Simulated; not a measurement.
# I_F in Rb2SiF6 (Fm-3m), charge 0

Wanted: the geometry of I_F at charge 0 in Rb2SiF6 (Fm-3m), and the states that it brings. We take a cell of 72 host atoms with 1 F taken out and 1 I put in.

Method: plane-wave PAW DFT, LDA and PBEsol; relaxation and single points of a defect supercell.

## (1) Set-up

The cell holds 72 atoms: 16 Rb, 8 Si, 47 F and 1 I. Its edges and angles: a = 11.513 Å, b = 11.513 Å, c = 11.513 Å, α = 60.0°, β = 60.0°, γ = 60.0°. It derives from Rb2SiF6 (space group Fm-3m). Nearest the centre at fractional (0.396, 0.396, 0.604): I15 at 0.00 Å, Si66 at 1.69 Å, F44 at 2.39 Å, F22 at 2.39 Å, F52 at 2.39 Å, F36 at 2.39 Å, Rb1 at 2.90 Å, Rb29 at 2.90 Å.

As a file:

```xyz
72
Lattice="0.0000 8.1406 8.1406 8.1406 0.0000 8.1406 8.1406 8.1406 0.0000" Properties=species:S:1:pos:R:3 pbc="T T T"
Rb    6.1055    6.1055    6.1055
Rb    2.0352    2.0352    2.0352
Si    0.0000    0.0000    0.0000
F     4.0703    6.4512    4.0703
F     4.0703    4.0703    1.6894
F     4.0703    4.0703    6.4512
F     4.0703    1.6894    4.0703
F     6.4512    4.0703    4.0703
F     1.6894    4.0703    4.0703
Rb   10.1758   10.1758    6.1055
Rb    6.1055    6.1055    2.0352
Si    4.0703    4.0703    0.0000
F     8.1406   10.5215    4.0703
F     8.1406    8.1406    1.6894
I     8.1406    8.1406    6.4512
F     8.1406    5.7598    4.0703
F    10.5215    8.1406    4.0703
F     5.7598    8.1406    4.0703
Rb   10.1758    6.1055   10.1758
Rb    6.1055    2.0352    6.1055
Si    4.0703    0.0000    4.0703
F     8.1406    6.4512    8.1406
F     8.1406    4.0703    5.7598
F     8.1406    4.0703   10.5215
F     8.1406    1.6894    8.1406
F    10.5215    4.0703    8.1406
F     5.7598    4.0703    8.1406
Rb   14.2461   10.1758   10.1758
Rb   10.1758    6.1055    6.1055
Si    8.1406    4.0703    4.0703
F    12.2109   10.5215    8.1406
F    12.2109    8.1406    5.7598
F    12.2109    8.1406   10.5215
F    12.2109    5.7598    8.1406
F    14.5918    8.1406    8.1406
F     9.8301    8.1406    8.1406
Rb    6.1055   10.1758   10.1758
Rb    2.0352    6.1055    6.1055
Si    0.0000    4.0703    4.0703
F     4.0703   10.5215    8.1406
F     4.0703    8.1406    5.7598
F     4.0703    8.1406   10.5215
F     4.0703    5.7598    8.1406
F     6.4512    8.1406    8.1406
F     1.6894    8.1406    8.1406
Rb   10.1758   14.2461   10.1758
Rb    6.1055   10.1758    6.1055
Si    4.0703    8.1406    4.0703
F     8.1406   14.5918    8.1406
F     8.1406   12.2109    5.7598
F     8.1406   12.2109   10.5215
F     8.1406    9.8301    8.1406
F    10.5215   12.2109    8.1406
F     5.7598   12.2109    8.1406
Rb   10.1758   10.1758   14.2461
Rb    6.1055    6.1055   10.1758
Si    4.0703    4.0703    8.1406
F     8.1406   10.5215   12.2109
F     8.1406    8.1406    9.8301
F     8.1406    8.1406   14.5918
F     8.1406    5.7598   12.2109
F    10.5215    8.1406   12.2109
F     5.7598    8.1406   12.2109
Rb   14.2461   14.2461   14.2461
Rb   10.1758   10.1758   10.1758
Si    8.1406    8.1406    8.1406
F    12.2109   14.5918   12.2109
F    12.2109   12.2109    9.8301
F    12.2109   12.2109   14.5918
F    12.2109    9.8301   12.2109
F    14.5918   12.2109   12.2109
F     9.8301   12.2109   12.2109
```

Screening for the image-charge correction: ε∞ = 2.05, ε0 = 4.75, computed on the host (DFPT, LDA).

The cell's shortest repeat is 11.5 Å.

## (2) Geometry, LDA

The atoms start from small random displacements, which break the site symmetry. Forces are taken at one point at (¼, ¼, ¼).

q0.relax/input.yaml

```yaml
crystal:
  lattice:
    - [0.0, 4.07031613, 4.07031613]
    - [4.07031613, 0.0, 4.07031613]
    - [4.07031613, 4.07031613, 0.0]
  atoms:
    - { symbol: Rb, position: [0.75, 0.75, 0.75] }
    - { symbol: Rb, position: [0.25, 0.25, 0.25] }
    - { symbol: Si, position: [0.0, 0.0, 0.0] }
    - { symbol: F, position: [0.79246745, 0.20753255, 0.79246745] }
    - { symbol: F, position: [0.20753255, 0.20753255, 0.79246745] }
    - { symbol: F, position: [0.79246745, 0.79246745, 0.20753255] }
    - { symbol: F, position: [0.20753255, 0.79246745, 0.20753255] }
    - { symbol: F, position: [0.20753255, 0.79246745, 0.79246745] }
    - { symbol: F, position: [0.79246745, 0.20753255, 0.20753255] }
  supercell: [2, 2, 2]
  defects: [{ substitution: { at: 14, symbol: I } }]
basis:
  ecutwfc: 420
  xc_grid: 2
hamiltonian:
  xc: lda
kpoints:
  mp_grid: { grid: [1, 1, 1], shift: [0.25, 0.25, 0.25] }
scf:
  occupations: { method: fixed }
  max_iter: 60
output:
  forces: true
  charged_corrections: { epsilon: 2.05, static_epsilon: 4.75 }
relax:
  f_tol: 0.02
  max_steps: 80
  random_displacement: { seed: 5011 }
checkpoint:
  write: "../q0.relax.run"
  compress: false
  write_wavefunctions: true
  write_every: 100000
```

Command:

```bash
dft run input.yaml --threads 4 --pin off --max-ram 6594MiB --backend cpu --events-out ev --progress --plain --runs-dir out
```

Numbers of over 12 decimals in the logs are rounded to 6 here.

Log:

```text
[... repeated set-up lines and file paths are left out, and long positions are rounded to six places ...]
Engine: dft, aarch64-unknown-linux-gnu
Pseudopotentials: kind: paw
Pseudopotential: Rb, paw, valence charge 9, recommended cutoff 420 eV (normal), Rb.paw
Pseudopotential: Si, paw, valence charge 4, recommended cutoff 420 eV (normal), Si.paw
Pseudopotential: F, paw, valence charge 7, recommended cutoff 420 eV (normal), F.paw
Pseudopotential: I, paw, valence charge 17, recommended cutoff 420 eV (normal), I.paw
Functional definition: SPW92
  exchange = slater_x
  correlation = pw_c
Crystal: 72 atoms, lattice volume = 1078.958 Å³
Basis set: ecut = 420 eV, 21187 PW (Γ), exchange–correlation on 160×160×160 points (8 copies of the dense FFT grid, shifted against one another)
Bands: 333, of which v1, the nominal top of the filled ones, is band 261 counted from 1 (260 counted from 0)
Symmetry: 1 space group operations
k-points: 1
Non-local potential: Rb, projectors of the file, l = 0: 3, l = 1: 2, l = 2: 2
Non-local potential: Si, projectors of the file, l = 0: 2, l = 1: 2, l = 2: 2
Non-local potential: F, projectors of the file, l = 0: 2, l = 1: 2, l = 2: 1
Non-local potential: I, projectors of the file, l = 0: 2, l = 1: 2, l = 2: 2, l = 3: 2
PAW form: soft (Blöchl's): semilocal exchange-correlation on the pseudo side does not see the compensation charge
PAW frozen core: Rb, regenerated for the run's functional, and the local potential with it (the file was generated under x = pbe(κ = 0.804, μ = 0.219515), c = pbe(β = 0.066725))
PAW frozen core: Si, regenerated for the run's functional, and the local potential with it (the file was generated under x = pbe(κ = 0.804, μ = 0.219515), c = pbe(β = 0.066725))
PAW frozen core: F, regenerated for the run's functional, and the local potential with it (the file was generated under x = pbe(κ = 0.804, μ = 0.219515), c = pbe(β = 0.066725))
PAW frozen core: I, regenerated for the run's functional, and the local potential with it (the file was generated under x = pbe(κ = 0.804, μ = 0.219515), c = pbe(β = 0.066725))
PAW one-centre angular grid: Rb, 110 points (default); XC on 64 Gauss nodes
PAW one-centre angular grid: Si, 110 points (default); XC on 64 Gauss nodes
PAW one-centre angular grid: F, 110 points (default); XC on 64 Gauss nodes
PAW one-centre angular grid: I, 590 points (default); XC on 64 Gauss nodes
Initial density: superposition of atomic densities (neutral atoms: chi_scale 0, normalization atom), corrected by the library's trained network
Initial wavefunctions: pseudopotential atomic-orbital guess
Functional: x = slater, c = lda
SCF iter   1: F=—  HF=-100345.618455 eV  |F-HF|=—  |Δ(HF+E_count)|=         —  Δρ=1.64e-2  dr2=2.12e0  ethr=1.77e-3  ⟨swp⟩=6.0  Hψ=1222  notcnv=0  defer=69
preconditioner: auto → Resta (q_TF=auto, 2.417 Å⁻¹)  ε∞=2.9  [insulator: Δε(μ)=5.180 eV  Ē_g=18.733 eV  n_scr=258 (ndim 8)  ℏωp=25.6 eV  f_vac=0.128  ε∞_Penn≈2.9]
SCF iter   2: F=—  HF=-100344.989079 eV  |F-HF|=—  |Δ(HF+E_count)|=   6.29e-1  Δρ=4.20e-3  dr2=9.17e-2  ethr=4.06e-4  ⟨swp⟩=3.0  Hψ=578  notcnv=0  defer=70
SCF iter   3: F=—  HF=-100344.964340 eV  |F-HF|=—  |Δ(HF+E_count)|=   2.47e-2  Δρ=1.80e-3  dr2=2.97e-2  ethr=1.76e-5  ⟨swp⟩=4.0  Hψ=505  notcnv=0  defer=70
SCF iter   4: F=—  HF=-100344.956031 eV  |F-HF|=—  |Δ(HF+E_count)|=   8.31e-3  Δρ=7.95e-4  dr2=5.91e-3  ethr=5.69e-6  ⟨swp⟩=3.0  Hψ=537  notcnv=0  defer=70
SCF iter   5: F=—  HF=-100344.955937 eV  |F-HF|=—  |Δ(HF+E_count)|=   9.46e-5  Δρ=2.10e-4  dr2=4.55e-4  ethr=1.13e-6  ⟨swp⟩=2.0  Hψ=611  notcnv=0  defer=70
SCF iter   6: F=—  HF=-100344.955811 eV  |F-HF|=—  |Δ(HF+E_count)|=   1.26e-4  Δρ=4.65e-5  dr2=3.10e-5  ethr=8.72e-8  ⟨swp⟩=3.0  Hψ=498  notcnv=0  defer=70
SCF iter   7: F=-100344.955805 eV  HF=-100344.955806 eV  |F-HF|=5.46e-7  |Δ(HF+E_count)|=   5.18e-6  Δρ=1.46e-5  dr2=2.58e-6  ethr=1.92e-9  ⟨swp⟩=5.0  Hψ=1116  notcnv=0
SCF 1 converged in 7 iterations: F = -100344.955805 eV  dr2 = 2.58e-6
  greatest PAW one-centre occupation: 1.002 electrons in one spin orbital (limit 2), on the I atom at site 14 (counted from 0), in its partial waves of l = 2
relax step   1: F+E_penalty+E_count = -100344.95580506 eV  Δ(F+E_penalty+E_count) = +0.000e0 eV  max|allowed force component| = 4.777e1 eV/Å  Δτ_max = 0.0000 Å  (7 SCF iters, dr2 threshold 1.00e-5 eV, accepted)
[... the SCF cycles and remarks between the steps are left out from here to the last step ...]
relax step   2: F+E_penalty+E_count = -100353.45300401 eV  Δ(F+E_penalty+E_count) = -8.497e0 eV  max|allowed force component| = 1.777e1 eV/Å  Δτ_max = 0.1949 Å  (6 SCF iters, dr2 threshold 1.00e-4 eV, accepted)
relax step   3: F+E_penalty+E_count = -100357.70883308 eV  Δ(F+E_penalty+E_count) = -4.256e0 eV  max|allowed force component| = 6.987e0 eV/Å  Δτ_max = 0.1964 Å  (6 SCF iters, dr2 threshold 1.00e-4 eV, accepted)
relax step   4: F+E_penalty+E_count = -100359.82307556 eV  Δ(F+E_penalty+E_count) = -2.114e0 eV  max|allowed force component| = 2.074e0 eV/Å  Δτ_max = 0.2000 Å  (6 SCF iters, dr2 threshold 1.00e-4 eV, accepted)
relax step   5: F+E_penalty+E_count = -100360.09702269 eV  Δ(F+E_penalty+E_count) = -2.739e-1 eV  max|allowed force component| = 3.768e-1 eV/Å  Δτ_max = 0.2000 Å  (6 SCF iters, dr2 threshold 1.00e-4 eV, accepted)
relax step   6: F+E_penalty+E_count = -100360.12732076 eV  Δ(F+E_penalty+E_count) = -3.030e-2 eV  max|allowed force component| = 1.676e-1 eV/Å  Δτ_max = 0.1349 Å  (6 SCF iters, dr2 threshold 8.87e-6 eV, accepted)
relax step   7: F+E_penalty+E_count = -100360.13375011 eV  Δ(F+E_penalty+E_count) = -6.429e-3 eV  max|allowed force component| = 5.355e-2 eV/Å  Δτ_max = 0.0493 Å  (6 SCF iters, dr2 threshold 1.76e-6 eV, accepted)
SCF iter   1: F=—  HF=-100360.134564 eV  |F-HF|=—  |Δ(HF+E_count)|=         —  Δρ=1.04e-3  dr2=6.46e-3  ethr=9.28e-6  ⟨swp⟩=7.0  Hψ=705  notcnv=0  defer=70
SCF iter   2: F=—  HF=-100360.132898 eV  |F-HF|=—  |Δ(HF+E_count)|=   1.67e-3  Δρ=4.88e-4  dr2=1.10e-3  ethr=1.24e-6  ⟨swp⟩=3.0  Hψ=612  notcnv=0  defer=70
SCF iter   3: F=—  HF=-100360.132638 eV  |F-HF|=—  |Δ(HF+E_count)|=   2.61e-4  Δρ=1.10e-4  dr2=6.54e-5  ethr=2.10e-7  ⟨swp⟩=2.0  Hψ=527  notcnv=0  defer=70
SCF iter   4: F=—  HF=-100360.134373 eV  |F-HF|=—  |Δ(HF+E_count)|=   1.74e-3  Δρ=4.59e-5  dr2=1.31e-5  ethr=1.25e-8  ⟨swp⟩=2.0  Hψ=527  notcnv=0  defer=70
SCF iter   5: F=—  HF=-100360.134370 eV  |F-HF|=—  |Δ(HF+E_count)|=   3.20e-6  Δρ=9.27e-6  dr2=9.85e-7  ethr=2.50e-9  ⟨swp⟩=2.0  Hψ=505  notcnv=0  defer=70
SCF iter   6: F=-100360.134370 eV  HF=-100360.134370 eV  |F-HF|=1.10e-8  |Δ(HF+E_count)|=   1.81e-7  Δρ=3.42e-6  dr2=8.92e-8  ethr=1.92e-11  ⟨swp⟩=3.0  Hψ=1381  notcnv=0
SCF 8 converged in 6 iterations: F = -100360.134370 eV  dr2 = 8.92e-8
relax step   8: F+E_penalty+E_count = -100360.13437000 eV  Δ(F+E_penalty+E_count) = -6.199e-4 eV  max|allowed force component| = 6.417e-3 eV/Å  Δτ_max = 0.0130 Å  (6 SCF iters, accepted)
NSCF: frozen V_eff on 1 k-points
the band table was solved once a step of the walk had ended and its energy, with any forces and stress, was formed, with the checks that follow a solve (1588 applications of the Hamiltonian). They found nothing against the state; [...]
SCF converged after 6 iterations
Free energy (F): -100360.134370 eV
Harris-Foulkes:  -100360.134370 eV  (|F-HF|=1.10e-8)
Internal energy: -100360.134370 eV  (E = F + TS)
E sigma→0 (E₀):  -100360.134370 eV
Fermi energy:    4.365547 eV
--- Per-component energies (eV) ---
  E_band       = -3294.159802
  E_kinetic    = 13408.066786
  E_local      = -41517.712899  (includes V_loc(G=0)·N_el)
  E_nonlocal   = 6499.268703
  E_hartree    = 15030.865128
  E_xc         = -6341.809426
  E_vxc        = -7494.274926  (∫ρ·V_xc dr)
  E_paw        = -57755.916425  (= ΣΔE_a)
  E_vpaw       = -4251.328429  (= ΣTr[D̂ρ^β])
  E_aug_tail   = 0.095088  (compensation charges beyond the density's cutoff)
  E_ewald      = -29694.110163
  E_core_change = 11.118839  (= ΣΔE_core)
  E_smearing   = -0.000000  (= −TS)
  E_closure    = -0.000000  (closes the sum)
  Σ components = -100360.134370   (vs F -100360.134370, Δ=0.00e0)
--- Forces (eV/Å), atoms counted from 1 ---
  atom   1  Rb     0.00154662     0.00135130     0.00058692
  atom   2  Rb     0.00013020     0.00031715    -0.00032771
  [... 7 atoms left out ...]
  atom  10  Rb    -0.00134248    -0.00132777     0.00051247
  [... 4 atoms left out ...]
  atom  15  I      0.00000678    -0.00027083    -0.00315887
  [... 6 atoms left out ...]
  atom  22  F     -0.00007863     0.00572535    -0.00254287
  [... 6 atoms left out ...]
  atom  29  Rb    -0.00126804     0.00091750     0.00049115
  [... 6 atoms left out ...]
  atom  36  F     -0.00623508     0.00031220    -0.00280551
  [... 7 atoms left out ...]
  atom  44  F      0.00592788     0.00021704    -0.00283993
  [... 2 atoms left out ...]
  atom  47  Rb     0.00133027    -0.00183527     0.00080055
  [... 4 atoms left out ...]
  atom  52  F     -0.00004412    -0.00641672    -0.00301868
  [... 13 atoms left out ...]
  atom  66  Si     0.00038027     0.00011088     0.00007219
  [... 6 atoms left out ...]
  max |Σ_I F_I| component: 8.69e-5 eV/Å
--- Band table (eV) ---
  k-point 0: bands = ["-38.2795", "-38.2382", "-38.2368", "-38.1377", [... 325 left out ...] "14.5110", "14.5463", "14.5811", "14.6162"]
--- Relaxed structure (8 steps of the walk, 8 accepted, 0 SCFs on fresh bases) ---
  F+E_penalty+E_count = -100360.13437000 eV   max|allowed force component| = 6.417e-3 eV/Å
  atoms:
    - { symbol: Rb, position: [0.373763, 0.372221, 0.352882] }
    - { symbol: Rb, position: [0.128849, 0.127318, 0.123570] }
    [... 7 atoms left out ...]
    - { symbol: Rb, position: [0.373807, 0.372278, 0.901323] }
    [... 4 atoms left out ...]
    - { symbol: I, position: [0.342170, 0.340577, 0.658626] }
    [... 6 atoms left out ...]
    - { symbol: F, position: [0.397065, 0.602282, 0.397177] }
    [... 6 atoms left out ...]
    - { symbol: Rb, position: [0.099432, 0.646480, 0.627223] }
    [... 6 atoms left out ...]
    - { symbol: F, position: [0.396945, 0.602188, 0.604040] }
    [... 7 atoms left out ...]
    - { symbol: F, position: [0.603847, 0.395538, 0.397163] }
    [... 2 atoms left out ...]
    - { symbol: Rb, position: [0.648060, 0.097813, 0.627240] }
    [... 4 atoms left out ...]
    - { symbol: F, position: [0.603733, 0.395436, 0.604035] }
    [... 13 atoms left out ...]
    - { symbol: Si, position: [0.501946, 0.500404, 0.499049] }
    [... 6 atoms left out ...]
```

Run time: 2 min. Hardware: 4 threads of Arm Neoverse V2, shared host; peak memory 2.1 GiB; 7.7 min of CPU time.

The steps of the relaxation:

| step | energy less that of the first step (eV) | largest force component (eV/Å) |
| --- | --- | --- |
| 1 | 0.0000 | 47.7650 |
| 2 | -8.4972 | 17.7700 |
| 3 | -12.7530 | 6.9868 |
| 4 | -14.8673 | 2.0741 |
| 5 | -15.1412 | 0.3768 |
| 6 | -15.1715 | 0.1676 |
| 7 | -15.1779 | 0.0536 |
| 8 | -15.1786 | 0.0064 |

The atoms that moved most (Å, from the sites as typed, ahead of the random displacement, the mean shift of all atoms taken out):

| atom | dx | dy | dz | length |
| --- | --- | --- | --- | --- |
| I15 | -0.002 | -0.002 | -0.894 | 0.894 |
| Rb1 | -0.198 | -0.198 | -0.034 | 0.283 |
| Rb47 | -0.199 | 0.198 | -0.035 | 0.283 |
| Rb29 | 0.197 | -0.198 | -0.034 | 0.282 |
| Rb10 | 0.196 | 0.196 | -0.033 | 0.280 |
| F16 | 0.002 | -0.132 | -0.151 | 0.201 |
| F18 | -0.132 | 0.002 | -0.151 | 0.201 |
| F17 | 0.133 | -0.001 | -0.146 | 0.198 |

The largest force component ends at 0.0064 eV/Å, within the tolerance of 0.02 eV/Å. The energy fell by 15.18 eV, counted from the randomly displaced start.

Neighbours of I15 at the end:

| atom | distance (Å) |
| --- | --- |
| Si66 | 2.602 |
| F18 | 2.998 |
| F16 | 2.998 |
| F13 | 2.999 |
| F17 | 2.999 |
| F22 | 3.077 |
| F44 | 3.077 |
| F36 | 3.078 |
| F52 | 3.078 |

[end of part 1 of 3]

[Logs are printed without paths, hosts, clocks, repeated set-up lines and the standing remarks that a program may print on its own settings, such as how far it seeks lower states.]

[Hosts, paths, dates, database ids (printed as entryN), source tags and the programs' standing remarks are cut or masked in the printed files.]

[A defect's name tells the site on which it was built; relaxed atoms can leave that site.]

[For some hosts the program warned that the k-mesh of the response run may be too coarse for force constants and the static dielectric constant; such warnings are not shown here.]
